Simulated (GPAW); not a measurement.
LiB (P6_3/mmc), Li K edge of atom 3, with 3 B at 2.32 Å (trigonal planar, site symmetry -6m2). Method: GPAW, LDA, excited-electron core hole (neutral cell), 12-atom cell with 5.1 Å between holes, 6×6×6 k points, dipole transitions, Gaussian full width 0.9 eV up to 4 eV, rising linearly to 3.5 eV at 25 eV.

```xyz
4
Lattice="4.0097 0.0000 0.0000 -2.0049 3.4725 0.0000 0.0000 0.0000 3.0954" Properties=species:S:1:pos:R:3 pbc="T T T"
B     0.0000    0.0000    2.3215
B     0.0000    0.0000    0.7738
Li    2.0049    1.1575    2.3215
Li    0.0000    2.3150    0.7738
```

Energy from the lowest empty level; a common scale on which the isotropic spectrum has a mean of 1 over the first 20 eV.

| E (eV) | curve 1 | curve 2 |
| --- | --- | --- |
| -2.0 | 0.00 | 0.00 |
| -1.0 | 0.00 | 0.01 |
| 0.0 | 0.13 | 0.53 |
| 1.0 | 0.32 | 0.77 |
| 2.0 | 0.70 | 1.55 |
| 3.0 | 1.77 | 1.27 |
| 4.0 | 2.46 | 2.26 |
| 5.0 | 1.04 | 1.23 |
| 6.0 | 1.06 | 0.77 |
| 7.0 | 1.05 | 0.70 |
| 8.0 | 1.17 | 1.58 |
| 9.0 | 1.00 | 2.47 |
| 10.0 | 1.38 | 1.81 |
| 11.0 | 1.99 | 1.03 |
| 12.0 | 1.66 | 0.58 |
| 13.0 | 1.06 | 0.40 |
| 14.0 | 0.73 | 0.31 |
| 15.0 | 0.56 | 0.20 |
| 16.0 | 0.41 | 0.19 |
| 17.0 | 0.36 | 0.38 |
| 18.0 | 0.44 | 0.63 |
| 19.0 | 0.54 | 0.75 |
| 20.0 | 0.59 | 0.77 |
| 21.0 | 0.55 | 0.78 |
| 22.0 | 0.47 | 0.78 |
| 23.0 | 0.43 | 0.77 |
| 24.0 | 0.45 | 0.75 |
| 25.0 | 0.50 | 0.72 |
| 26.0 | 0.53 | 0.66 |
| 27.0 | 0.55 | 0.60 |
| 28.0 | 0.56 | 0.56 |
| 29.0 | 0.54 | 0.54 |
| 30.0 | 0.51 | 0.50 |

**Question.** The curves are for the electric vector along different Cartesian axes of the cell as given, averaged over the symmetry-equivalent atoms. Which is which?

Curve 1: along x (⊥ c) (the other in-plane axis gives the same curve within 3 %), main maxima 3.7 eV (2.83), 7.8 eV (1.18) and 11.1 eV (2.00). Curve 2: along z (c), main maxima 2.3 eV (1.67), 3.9 eV (2.27) and 9.1 eV (2.48). A K edge sees empty p states on the absorber. Each direction probes the empty orbitals that point along it. The holes are only 5.1 Å apart, so the shape is probably not converged with cell size; no larger cell was run here. Lifetime broadening is put in by hand, and intensities beyond about 20 eV depend on it and on the partial waves; weight that the partial waves miss at high energy is lost.

What the underlying runs cost (GPAW, LDA, LiB, cutoff 500 eV), all on 4 MPI ranks of Intel Xeon 6975P-C (Granite Rapids), shared host:

| run | atoms | k-mesh | spectrum's k-mesh | empty bands | core hole | wall time |
| --- | --- | --- | --- | --- | --- | --- |
| SCF | 4 | 7×7×8 | – | – | – | 6.7 s |
| core-level spectrum | 12 | 5×5×5 | 6×6×6 | 80 | XCH | 76 s |

[Banner, clock and machine lines of the logs are left out without a mark of their own.]

[Logs are printed without paths, hosts, clocks, repeated set-up lines and the standing remarks that a program may print on its own settings, such as how far it seeks lower states.]

[Hosts, paths, dates, database ids (printed as entryN), source tags and the programs' standing remarks are cut or masked in the printed files.]

[Lists of maxima count a maximum above −3 eV only where it reaches 4 % of the highest in the window and stands out from its surroundings by 2 % of it (1.5 % where it reaches 55 %); shoulders and weaker maxima are passed over, and of the rest the first, up to two pre-edge ones and the few strongest are named.]
